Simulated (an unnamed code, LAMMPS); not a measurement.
# Settings and their price: free surface of ionic liquid ethylammonium methanesulfonate at 400 K (95 atoms)

The cell holds 95 atoms: 15 C, 5 N, 55 H, 5 S and 15 O. Cell: a = 8.964 Å, b = 8.964 Å, c = 21.783 Å, α = 90.0°, β = 90.0°, γ = 90.0°. 5 ethylammonium, 5 methanesulfonate placed at random, at 1.24 g/cm³, as a film with 10 Å of vacuum; overlaps pushed apart, then 10 ps at 440 K with MMFF94 bonds, angles, torsions, charges and radii (Halgren, J. Comput. Chem. 17, 490 (1996)) in harmonic and 12-6 forms; charges of ions scaled by 0.8. Snapshot after 30 ps at 400 K and fixed volume. Vacuum lies along c.

Geometry: as built.

Reference run: Kohn-Sham DFT, PBE+D3(BJ), PAW (set soft_2), plane waves (unnamed code), cutoff 420 eV, Γ point, fixed occupations.

```
r.m.s. force component                           : 1.226 eV/Å
gap (highest filled to lowest empty level) : 4.181 eV
SCF cycles                                       : 9
time                                             : 13 s on 4 threads of Arm Neoverse V2, shared host
```

Variants, in no order:
A. support functions medium
B. functional HSE06+D3(BJ)
C. isolated slab (cell lengthened by the program)

Q: Order the variants from the smallest to the largest r.m.s. change of the forces.

C, A, B.

```csv
variant,"Δ force, r.m.s. (meV/Å)",share of r.m.s. force (%)
C. isolated slab (cell lengthened by the program),3.50,0.286
A. support functions medium,5.84,0.477
B. functional HSE06+D3(BJ),308,25.1
```

[Logs are printed without paths, hosts, clocks, repeated set-up lines and the standing remarks that a program may print on its own settings, such as how far it seeks lower states.]

[Hosts, paths, dates, database ids (printed as entryN), source tags and the programs' standing remarks are cut or masked in the printed files.]

[The MMFF94 radii named for the starting cell were scaled by 0.96; in molecules described by MMFF94, hydrogen bound to N, O or S took a small fixed 12-6 site in their place.]
